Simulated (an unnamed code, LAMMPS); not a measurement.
## Glassy 68SiO2-15Al2O3-10K2O-8MnO (mol %) (129 atoms) in motion

Wanted: a short trajectory of glassy 68SiO2-15Al2O3-10K2O-8MnO (mol %) (129 atoms) with its pair distributions.

Method: Kohn-Sham DFT, RPBE, PAW (set soft_2), plane waves, in the unnamed code.

## Step 1: Set-up

The cell holds 129 atoms: 27 Si, 12 Al, 8 K, 3 Mn and 79 O. Its edges and angles: a = 12.085 Å, b = 12.085 Å, c = 12.085 Å, α = 90.0°, β = 90.0°, γ = 90.0°. 129 atoms (27 Si, 12 Al, 8 K, 3 Mn, 79 O) placed at random at 2.54 g/cm³, melted at 4000 K for 10 ps at fixed volume with the Morse and Coulomb pair potential with partial charges (Pedone, Malavasi, Menziani, Cormack and Segre, J. Phys. Chem. B 110, 11780 (2006)). Quenched from 4000 K to 300 K at 50 K/ps and fixed volume, held 10 ps at zero pressure.

What the set-up can't give: The quench rate of 50 K/ps is many orders above laboratory rates, so the cell is likely richer in defects and strain than a real sample. The starting topology of bonds comes from the classical model. Without a Hubbard term or exact exchange, open shells on Mn are likely too delocalised. The Brillouin zone is sampled at Γ only, in a cell whose shortest periodic width is 12 Å.

## Step 2: The classical run that made the cell

A classical potential makes the cell.

This step: classical MD, Morse and Coulomb pair potential with partial charges (Pedone, Malavasi, Menziani, Cormack and Segre, J. Phys. Chem. B 110, 11780 (2006)) (LAMMPS 22 Jul 2025 - Update 4).

Input file in.lmp:

```
# melt-quench of Si27Al12K8Mn3O79
units metal
atom_style charge
boundary p p p
region box block 0 12.2751 0 12.2751 0 12.2751
create_box 5 box
mass 1 28.0850   # Si
mass 2 26.9815   # Al
mass 3 39.0983   # K
mass 4 54.9380   # Mn
mass 5 15.9990   # O
create_atoms 1 random 27 254124 NULL overlap 1.5 maxtry 2000
create_atoms 2 random 12 254131 NULL overlap 1.5 maxtry 2000
create_atoms 3 random 8 254138 NULL overlap 1.5 maxtry 2000
create_atoms 4 random 3 254145 NULL overlap 1.5 maxtry 2000
create_atoms 5 random 79 254152 NULL overlap 1.5 maxtry 2000
pair_style hybrid/overlay pedone 5.5 coul/long 8.0
pair_coeff * * coul/long
pair_coeff 1 5 pedone 0.340554 2.006700 2.100000 1   # Si-O
pair_coeff 2 5 pedone 0.361581 1.900442 2.164818 0.9   # Al-O
pair_coeff 3 5 pedone 0.011612 2.062605 3.305308 5   # K-O
pair_coeff 4 5 pedone 0.029658 1.997543 2.852075 3   # Mn-O
pair_coeff 5 5 pedone 0.042395 1.379316 3.618701 22   # O-O
set type 1 charge 2.4
set type 2 charge 1.8
set type 3 charge 0.6
set type 4 charge 1.2
set type 5 charge -1.2
kspace_style pppm 1.0e-4
neigh_modify delay 0 every 1 check yes
thermo_style custom step time temp pe press density
thermo_modify norm yes
timestep 0.002
thermo 100
# [... 15 lines left out ...]
fix md all nvt temp 4000 300 0.2
run 37000 post no
unfix md
thermo 1666
fix md all npt temp 300 300 0.2 iso 0 0 2
run 5000 post no
unfix md
write_dump all custom glass.dump id type xs ys zs modify sort id
```

Command:

```
$ lmp -in in.lmp -log none -nocite
```

Numbers of over 12 decimals in the logs are rounded to 6 here.

Log:

```text
LAMMPS (22 Jul 2025 - Update 4)
Created orthogonal box = (0 0 0) to (12.2751 12.2751 12.2751)
Created 27 atoms
Created 12 atoms
Created 8 atoms
Created 3 atoms
Created 79 atoms
PPPM initialization ...
  G vector (1/distance) = 0.37134353
  grid = 12 12 12
  estimated relative force accuracy = 9.4834007e-05
   Step          Time           Temp          PotEng         Press         Density
         0   0              0              0.70127044     748367.87      2.53499
       100   0.2            0             -14.799025     -19107.609      2.53499
       103   0.206          0             -14.803908     -18513.091      2.53499
103 steps with 129 atoms
Minimization stats:
  Stopping criterion = energy tolerance
  Energy initial, next-to-last, final =
      0.70127044346106  -14.8029544329433  -14.8039078461651
  Force two-norm initial, final = 392.36587 2.1823865
  Iterations, force evaluations = 103 123
   Step          Time           Temp          PotEng         Press         Density
         0   0              4000          -14.803908      19705.844      2.53499
       500   1              2077.3005     -14.572601      7349.5706      2.53499
      1000   2              2091.4598     -14.584917      23273.286      2.53499
1000 steps with 129 atoms
   Step          Time           Temp          PotEng         Press         Density
      1000   2              2091.4598     -14.584917      23273.286      2.53499
      1666   3.332          4279.5061     -14.301218      57026.228      2.53499
      2499   4.998          4049.968      -14.309974      22211.204      2.53499
      3332   6.664          3884.0477     -14.224749      16676.45       2.53499
      4165   8.33           4452.3863     -14.298614      33336.849      2.53499
      4998   9.996          4582.2782     -14.273564      9692.0069      2.53499
[... 2 lines left out ...]
5000 steps with 129 atoms
   Step          Time           Temp          PotEng         Press         Density
[... 12 lines left out ...]
37000 steps with 129 atoms
   Step          Time           Temp          PotEng         Press         Density
[... 1 line left out ...]
     43316   86.632         307.04735     -14.952373     -6187.8485      2.6262186
     44982   89.964         324.95995     -14.951229      1084.2968      2.6521448
     46648   93.296         277.69462     -14.954317     -756.87873      2.6594652
     48000   96             292.39269     -14.949895      7106.5041      2.6566223
5000 steps with 129 atoms
```

## Step 3: Dynamics started at 300 K

A Nosé–Hoover thermostat steers the temperature while disturbing the dynamics little. The time step is 1.0 fs.

Input file input.yaml:

```yaml
crystal:
  lattice:
    - [12.08483, 0.0, 0.0]
    - [0.0, 12.08483, 0.0]
    - [0.0, 0.0, 12.08483]
  atoms:
    - { symbol: Si, position: [0.75956, 0.51936, 0.03643] }
    - { symbol: Si, position: [0.94442, 0.08548, 0.58992] }
    - { symbol: Si, position: [0.98318, 0.13654, 0.84613] }
    - { symbol: Si, position: [0.77853, 0.94009, 0.48199] }
    - { symbol: Si, position: [0.79947, 0.26541, 0.97681] }
    - { symbol: Si, position: [0.54558, 0.70549, 0.73954] }
    - { symbol: Si, position: [0.75555, 0.45875, 0.39266] }
    - { symbol: Si, position: [0.25874, 0.8838, 0.77208] }
    - { symbol: Si, position: [0.28575, 0.18488, 0.6246] }
    - { symbol: Si, position: [0.05726, 0.65393, 0.28164] }
    - { symbol: Si, position: [0.34111, 0.48028, 0.40828] }
    - { symbol: Si, position: [0.39867, 0.01614, 0.95059] }
    - { symbol: Si, position: [0.60427, 0.26449, 0.30808] }
    - { symbol: Si, position: [0.45275, 0.13459, 0.46597] }
    - { symbol: Si, position: [0.96931, 0.19981, 0.18195] }
    - { symbol: Si, position: [0.78995, 0.62327, 0.71283] }
    - { symbol: Si, position: [0.33646, 0.45325, 0.8645] }
    - { symbol: Si, position: [0.2089, 0.67549, 0.93037] }
    - { symbol: Si, position: [0.71152, 0.39281, 0.64183] }
    - { symbol: Si, position: [0.2412, 0.86896, 0.08985] }
    - { symbol: Si, position: [0.00254, 0.41706, 0.32058] }
    - { symbol: Si, position: [0.09629, 0.25864, 0.4844] }
    - { symbol: Si, position: [0.46122, 0.47808, 0.63799] }
    - { symbol: Si, position: [0.26305, 0.80159, 0.31076] }
    - { symbol: Si, position: [0.44292, 0.63479, 0.22048] }
    - { symbol: Si, position: [0.77523, 0.07417, 0.2461] }
    - { symbol: Si, position: [0.71243, 0.63648, 0.23339] }
    - { symbol: Al, position: [0.03468, 0.87978, 0.67229] }
    - { symbol: Al, position: [0.51382, 0.58161, 0.96811] }
    - { symbol: Al, position: [0.67181, 0.05211, 0.9862] }
    - { symbol: Al, position: [0.9001, 0.79214, 0.12973] }
    - { symbol: Al, position: [0.24601, 0.20848, 0.88344] }
    [... 91 atom lines left out ...]
    - { symbol: O, position: [0.26331, 0.56913, 0.46645] }
    - { symbol: O, position: [0.8352, 0.6547, 0.59495] }
    - { symbol: O, position: [0.0605, 0.3749, 0.43289] }
    - { symbol: O, position: [0.23011, 0.89338, 0.21345] }
    - { symbol: O, position: [0.70381, 0.18324, 0.2702] }
    - { symbol: O, position: [0.24847, 0.06167, 0.58365] }
magnetization:
  spin_polarized: true
kpoints:
  mp_grid: { grid: [1, 1, 1] }
hamiltonian:
  xc: rpbe
scf:
  occupations: { method: gaussian, width: 0.025 }
output:
  forces: true
md:
  timestep: 1.0
  n_steps: 57
  ensemble: nvt_nose_hoover
  temperature: 300
  initial_velocities: maxwell_boltzmann
  seed: 4081
```

Command:

```
$ dft run input.yaml --threads 8 --pin off --max-ram 15872MiB --backend cpu --events-out ev --progress --plain --runs-dir out
```

Log:

```text
Warning: md: disabling space-group detection — thermal motion breaks the input geometry's symmetry, so no spatial operation reduces the k-mesh or symmetrises the density; time reversal is kept, so that k and −k are solved as one point where they differ and the mesh holds both, and exact exchange and, on two spinor components, a DFT+U term hold to it where the run has them: [...]
Engine: dft, aarch64-unknown-linux-gnu
Pseudopotentials: kind: paw
Pseudopotential: Si, paw, valence charge 4, recommended cutoff 420 eV (normal), Si.paw
Pseudopotential: Al, paw, valence charge 3, recommended cutoff 420 eV (normal), Al.paw
Pseudopotential: K, paw, valence charge 9, recommended cutoff 420 eV (normal), K.paw
Pseudopotential: Mn, paw, valence charge 15, recommended cutoff 420 eV (normal), Mn.paw
Pseudopotential: O, paw, valence charge 6, recommended cutoff 420 eV (normal), O.paw
[... 5 lines on functional and potentials left out ...]
Crystal: 129 atoms, lattice volume = 1764.906 Å³
Basis set: ecut = 420 eV, 34457 PW (Γ), exchange–correlation on 162×162×162 points (8 copies of the dense FFT grid, shifted against one another)
Bands: 504, of which v1, the nominal top of the filled ones, is band 368 counted from 1 (367 counted from 0)
Symmetry: 1 space group operations
k-points: 1
[... 16 lines on functional and potentials left out ...]
Initial density: superposition of atomic densities (chi_scale 0.1, normalization cell, long waves kept (reshape's long-wave potential 0.80 eV rms))
Starting moments: Σ|m| = 15 μB on 3 of 129 sites
Initial wavefunctions: pseudopotential atomic-orbital guess
Functional: x = rpbe, c = pbe(β = 0.066725)
SCF iter   1: F=—  HF=-93038.920767 eV  |F-HF|=—  |Δ(HF+E_count)|=         —  Δρ=1.81e-1 (↑1.81e-1 ↓6.12e-2)  dr2=1.44e3  dr2_m=8.44e1  M=-0.090 μB ∫|m|=1.355 μB  β_m=0.30  ethr=3.10e-3  ⟨swp⟩=6.0  Hψ=4430  notcnv=0  defer=230
preconditioner: auto → Resta (q_TF=auto, 2.358 Å⁻¹)  ε∞=3.2  [insulator: Δε(μ)=0.043 eV  Ē_g=15.763 eV  σ=0.025 eV  W_gap=0.61  n_scr=388 (ndim 8)  ℏωp=23.3 eV  f_vac=0.037  D(μ)=74.37/eV (n_scr^D=618)  ε∞_Penn≈3.2]
spin=Collinear: Resta preconditioning applied to the charge; magnetization (m = ρ↑ − ρ↓) channel mixes plain (no charge-response kernel on spin).
SCF iter   2: F=—  HF=-92971.325344 eV  |F-HF|=—  |Δ(HF+E_count)|=    6.76e1  Δρ=1.49e-1 (↑5.80e-2 ↓1.49e-1)  dr2=1.02e3  dr2_m=4.24e1  M=-1.003 μB ∫|m|=1.870 μB  β_m=0.30  ethr=3.10e-3  ⟨swp⟩=7.0  Hψ=2720  notcnv=0  defer=251
SCF iter   3: F=—  HF=-92888.234701 eV  |F-HF|=—  |Δ(HF+E_count)|=    8.31e1  Δρ=4.17e-2 (↑3.78e-2 ↓4.17e-2)  dr2=5.77e1  dr2_m=1.38e1  M=-15.000 μB ∫|m|=15.034 μB  β_m=1.00  ethr=3.10e-3  ⟨swp⟩=3.5  Hψ=2306  notcnv=0  defer=258
SCF iter   4: F=—  HF=-92877.268171 eV  |F-HF|=—  |Δ(HF+E_count)|=    1.10e1  Δρ=1.64e-2 (↑1.63e-2 ↓1.64e-2)  dr2=1.96e1  dr2_m=1.88e-1  M=-15.000 μB ∫|m|=15.114 μB  β_m=1.00  ethr=3.10e-3  ⟨swp⟩=3.0  Hψ=1901  notcnv=0  defer=254
SCF iter   5: F=—  HF=-92876.620788 eV  |F-HF|=—  |Δ(HF+E_count)|=   6.47e-1  Δρ=9.98e-3 (↑9.58e-3 ↓9.98e-3)  dr2=4.40e0  dr2_m=2.11e-2  M=-15.000 μB ∫|m|=15.088 μB  β_m=0.30  ethr=2.66e-3  ⟨swp⟩=2.5  Hψ=1804  notcnv=0  defer=253
Mixer restart at iter 5: flushing history
spin-set hold released at iteration 5 (site moments contracting): the magnetisation degrees of freedom join the quasi-Newton model from the next iteration; the mixer history was flushed
SCF iter   6: F=—  HF=-92877.707842 eV  |F-HF|=—  |Δ(HF+E_count)|=    1.09e0  Δρ=6.31e-3 (↑6.28e-3 ↓6.31e-3)  dr2=2.19e0  dr2_m=2.68e-2  M=-15.000 μB ∫|m|=15.091 μB  β_m=0.61  ethr=5.99e-4  ⟨swp⟩=3.0  Hψ=1366  notcnv=0  defer=253
SCF iter   7: F=—  HF=-92879.417703 eV  |F-HF|=—  |Δ(HF+E_count)|=    1.71e0  Δρ=4.08e-3 (↑3.29e-3 ↓4.08e-3)  dr2=7.66e-1  dr2_m=1.59e-2  M=-15.000 μB ∫|m|=15.088 μB  β_m=0.57  ethr=2.98e-4  ⟨swp⟩=2.5  Hψ=1724  notcnv=0  defer=253
SCF iter   8: F=—  HF=-92879.419563 eV  |F-HF|=—  |Δ(HF+E_count)|=   1.86e-3  Δρ=1.26e-3 (↑1.26e-3 ↓8.99e-4)  dr2=9.29e-2  dr2_m=1.39e-3  M=-15.000 μB ∫|m|=15.094 μB  β_m=0.56  ethr=1.04e-4  ⟨swp⟩=4.0  Hψ=1747  notcnv=0  defer=252
SCF iter   9: F=—  HF=-92879.446079 eV  |F-HF|=—  |Δ(HF+E_count)|=   2.65e-2  Δρ=4.21e-4 (↑4.21e-4 ↓4.20e-4)  dr2=1.66e-2  dr2_m=1.15e-4  M=-15.000 μB ∫|m|=15.091 μB  β_m=0.72  ethr=1.26e-5  ⟨swp⟩=2.5  Hψ=1725  notcnv=0  defer=252
SCF iter  10: F=—  HF=-92879.469252 eV  |F-HF|=—  |Δ(HF+E_count)|=   2.32e-2  Δρ=3.56e-4 (↑3.53e-4 ↓3.56e-4)  dr2=8.18e-3  dr2_m=6.08e-5  M=-15.000 μB ∫|m|=15.089 μB  β_m=0.62  ethr=2.25e-6  ⟨swp⟩=3.0  Hψ=1518  notcnv=0  defer=252
SCF iter  11: F=—  HF=-92879.469868 eV  |F-HF|=—  |Δ(HF+E_count)|=   6.16e-4  Δρ=9.80e-5 (↑9.80e-5 ↓7.90e-5)  dr2=4.61e-4  dr2_m=3.22e-5  M=-15.000 μB ∫|m|=15.088 μB  β_m=0.68  ethr=1.11e-6  ⟨swp⟩=2.5  Hψ=1716  notcnv=0  defer=252
SCF iter  12: F=—  HF=-92879.470231 eV  |F-HF|=—  |Δ(HF+E_count)|=   3.63e-4  Δρ=4.59e-5 (↑4.40e-5 ↓4.59e-5)  dr2=1.09e-4  dr2_m=6.51e-6  M=-15.000 μB ∫|m|=15.088 μB  β_m=0.64  ethr=6.27e-8  ⟨swp⟩=2.0  Hψ=1510  notcnv=0  defer=252
[...]
md step     8: t =     8.00 fs  T =   603.2 K  F+E_penalty+E_count = -92884.53468022 eV  E_kin = 9.980238 eV  conserved = -92874.54079879 eV  (4 SCF iters)
md step     9: t =     9.00 fs  T =   623.8 K  F+E_penalty+E_count = -92884.88181101 eV  E_kin = 10.320137 eV  conserved = -92874.53991846 eV  (4 SCF iters)
md step    10: t =    10.00 fs  T =   631.9 K  F+E_penalty+E_count = -92885.02519524 eV  E_kin = 10.455583 eV  conserved = -92874.53732078 eV  (9 SCF iters)
md step    11: t =    11.00 fs  T =   630.0 K  F+E_penalty+E_count = -92885.00248549 eV  E_kin = 10.423536 eV  conserved = -92874.53376435 eV  (4 SCF iters)
md step    12: t =    12.00 fs  T =   621.1 K  F+E_penalty+E_count = -92884.86710674 eV  E_kin = 10.276814 eV  conserved = -92874.53004634 eV  (4 SCF iters)
md step    13: t =    13.00 fs  T =   608.7 K  F+E_penalty+E_count = -92884.67567420 eV  E_kin = 10.071578 eV  conserved = -92874.52686059 eV  (4 SCF iters)
md step    14: t =    14.00 fs  T =   595.7 K  F+E_penalty+E_count = -92884.47717024 eV  E_kin = 9.856579 eV  conserved = -92874.52465896 eV  (4 SCF iters)
md step    15: t =    15.00 fs  T =   584.2 K  F+E_penalty+E_count = -92884.30567978 eV  E_kin = 9.665887 eV  conserved = -92874.52361416 eV  (4 SCF iters)
md step    16: t =    16.00 fs  T =   575.1 K  F+E_penalty+E_count = -92884.17749089 eV  E_kin = 9.515969 eV  conserved = -92874.52363152 eV  (4 SCF iters)
md step    17: t =    17.00 fs  T =   568.6 K  F+E_penalty+E_count = -92884.09235518 eV  E_kin = 9.406901 eV  conserved = -92874.52441819 eV  (5 SCF iters)
md step    18: t =    18.00 fs  T =   563.7 K  F+E_penalty+E_count = -92884.03789975 eV  E_kin = 9.326712 eV  conserved = -92874.52558096 eV  (3 SCF iters)
md step    19: t =    19.00 fs  T =   559.5 K  F+E_penalty+E_count = -92883.99570453 eV  E_kin = 9.257405 eV  conserved = -92874.52672271 eV  (4 SCF iters)
md step    20: t =    20.00 fs  T =   554.9 K  F+E_penalty+E_count = -92883.94744561 eV  E_kin = 9.181024 eV  conserved = -92874.52754170 eV  (9 SCF iters)
md step    21: t =    21.00 fs  T =   549.1 K  F+E_penalty+E_count = -92883.87970573 eV  E_kin = 9.084430 eV  conserved = -92874.52787920 eV  (4 SCF iters)
md step    22: t =    22.00 fs  T =   541.7 K  F+E_penalty+E_count = -92883.78653861 eV  E_kin = 8.961850 eV  conserved = -92874.52773035 eV  (4 SCF iters)
md step    23: t =    23.00 fs  T =   532.8 K  F+E_penalty+E_count = -92883.66952758 eV  E_kin = 8.814924 eV  conserved = -92874.52723573 eV  (4 SCF iters)
[...]
md step    50: t =    50.00 fs  T =   522.5 K  F+E_penalty+E_count = -92884.37261458 eV  E_kin = 8.645407 eV  conserved = -92874.52996780 eV  (9 SCF iters)
md step    51: t =    51.00 fs  T =   521.0 K  F+E_penalty+E_count = -92884.38046646 eV  E_kin = 8.619338 eV  conserved = -92874.52978763 eV  (4 SCF iters)
md step    52: t =    52.00 fs  T =   518.3 K  F+E_penalty+E_count = -92884.37024259 eV  E_kin = 8.575516 eV  conserved = -92874.52962686 eV  (4 SCF iters)
md step    53: t =    53.00 fs  T =   514.9 K  F+E_penalty+E_count = -92884.34685719 eV  E_kin = 8.518887 eV  conserved = -92874.52953455 eV  (4 SCF iters)
md step    54: t =    54.00 fs  T =   510.9 K  F+E_penalty+E_count = -92884.31413712 eV  E_kin = 8.453316 eV  conserved = -92874.52953868 eV  (3 SCF iters)
md step    55: t =    55.00 fs  T =   506.6 K  F+E_penalty+E_count = -92884.27443305 eV  E_kin = 8.381205 eV  conserved = -92874.52963396 eV  (4 SCF iters)
md step    56: t =    56.00 fs  T =   501.9 K  F+E_penalty+E_count = -92884.22867237 eV  E_kin = 8.303565 eV  conserved = -92874.52977540 eV  (4 SCF iters)
md step    57: t =    57.00 fs  T =   496.9 K  F+E_penalty+E_count = -92884.17698281 eV  E_kin = 8.220639 eV  conserved = -92874.52987973 eV  (9 SCF iters)
SCF converged after 9 iterations
Magnetization: -15.0000 μB (360.0000 up, 375.0000 down)
Absolute magnetization: 15.0846 μB (∫|ρ↑−ρ↓|, with the PAW one-centre terms)
Spin contamination: 0.0285 ħ² per cell (⟨S²⟩ above its minimum at these occupations)
Per-site moments (μB) at R_I (Å): [(-6.435927407756982e-6, 0.670429), (-2.651848934270751e-5, 0.645924), (-5.403346643339431e-5, 0.621243), (-0.000239678, 0.664754), (-0.000256638, 0.669717), [...]
Free energy (F): -92884.176983 eV
Harris-Foulkes:  -92884.176983 eV  (|F-HF|=2.71e-8)
Internal energy: -92884.176983 eV  (E = F + TS)
E sigma→0 (E₀):  -92884.176983 eV
Fermi energy:    6.769805 eV
--- Per-component energies (eV) ---
  E_band       = -3948.320490
  E_kinetic    = 18565.125426
  E_local      = -51882.266201  (includes V_loc(G=0)·N_el)
  E_nonlocal   = 5325.918539
  E_hartree    = 19529.367397
  E_xc         = -9331.083840
  E_vxc        = -10907.957355  (∫ρ·V_xc dr)
  E_paw        = -42445.881453  (= ΣΔE_a)
  E_vpaw       = -4108.079710  (= ΣTr[D̂ρ^β])
  E_aug_tail   = 0.198586  (compensation charges beyond the density's cutoff)
  E_ewald      = -32642.506048
  E_core_change = -3.049389  (= ΣΔE_core)
  E_smearing   = -0.000000  (= −TS)
  E_closure    = 0.000000  (closes the sum)
  Σ components = -92884.176983   (vs F -92884.176983, Δ=0.00e0)
--- Forces (eV/Å), atoms counted from 1 ---
  atom   1  Si    -1.45025980     0.81971010     0.00256725
  atom   2  Si    -0.72004026     0.07052884     1.73904076
  atom   3  Si    -4.66926580    -0.08763558    -1.10526854
  atom   4  Si     0.29905404    -1.21915541    -1.79697264
  atom   5  Si    -0.24188640    -0.81916263    -0.64538532
  atom   6  Si     0.15712026    -2.63697704     1.16376677
  atom   7  Si    -0.15350598     0.47365480     1.38938401
  atom   8  Si     0.51106588     1.57319314    -2.11580258
  atom   9  Si     1.12881364     0.55401469    -2.10040834
  atom  10  Si    -0.45027674    -0.35510882     2.27732400
  atom  11  Si    -2.33784692     0.13862221     3.95447457
  atom  12  Si    -2.78077541     1.09947155     1.08611067
  atom  13  Si    -0.10656413    -0.19060222    -0.26408234
  atom  14  Si     1.37078695     1.62769768    -1.45656882
[...]
atom 128  O     -0.46113925     0.96241172     0.78424084
  atom 129  O     -1.19303701     0.57745493     0.49913826
  max |Σ_I F_I| component: 1.95e-4 eV/Å
--- MD trajectory: 57 steps, t = 0.0 → 57.0 fs ---
  final state: T = 496.9 K   F+E_penalty+E_count = -92884.17698281 eV   E_kin = 8.220639 eV
  conserved energy: peak-to-peak 3.134e-2 eV (2.430e-4 eV/atom) over 57.0 fs
```

Run time: 15 min. Hardware: 8 threads of Arm Neoverse V2, shared host; peak memory 4.9 GiB; 1.9 h of CPU time.

The program notes that it switched symmetry off.

The trajectory, sampled:

```csv
time (fs),T (K),potential (meV/atom),conserved (meV/atom)
0.0,300,0.0,0.00
4.0,418,-15.3,-0.10
8.0,603,-39.2,-0.24
11.0,630,-42.9,-0.18
15.0,584,-37.5,-0.10
19.0,560,-35.1,-0.13
23.0,533,-32.5,-0.13
27.0,492,-28.3,-0.12
30.0,467,-25.8,-0.12
34.0,444,-23.8,-0.12
38.0,446,-25.1,-0.11
42.0,478,-30.1,-0.13
46.0,513,-35.6,-0.15
49.0,523,-37.7,-0.16
53.0,515,-37.8,-0.15
57.0,497,-36.5,-0.15
```

Mean square displacement from the first frame to the last: Si 0.025 Å², Al 0.028 Å², K 0.078 Å², Mn 0.033 Å², O 0.059 Å².

(Part 1 of 3 ends here.)

[Logs are printed without paths, hosts, clocks, repeated set-up lines and the standing remarks that a program may print on its own settings, such as how far it seeks lower states.]

[Hosts, paths, dates, database ids (printed as entryN), source tags and the programs' standing remarks are cut or masked in the printed files.]
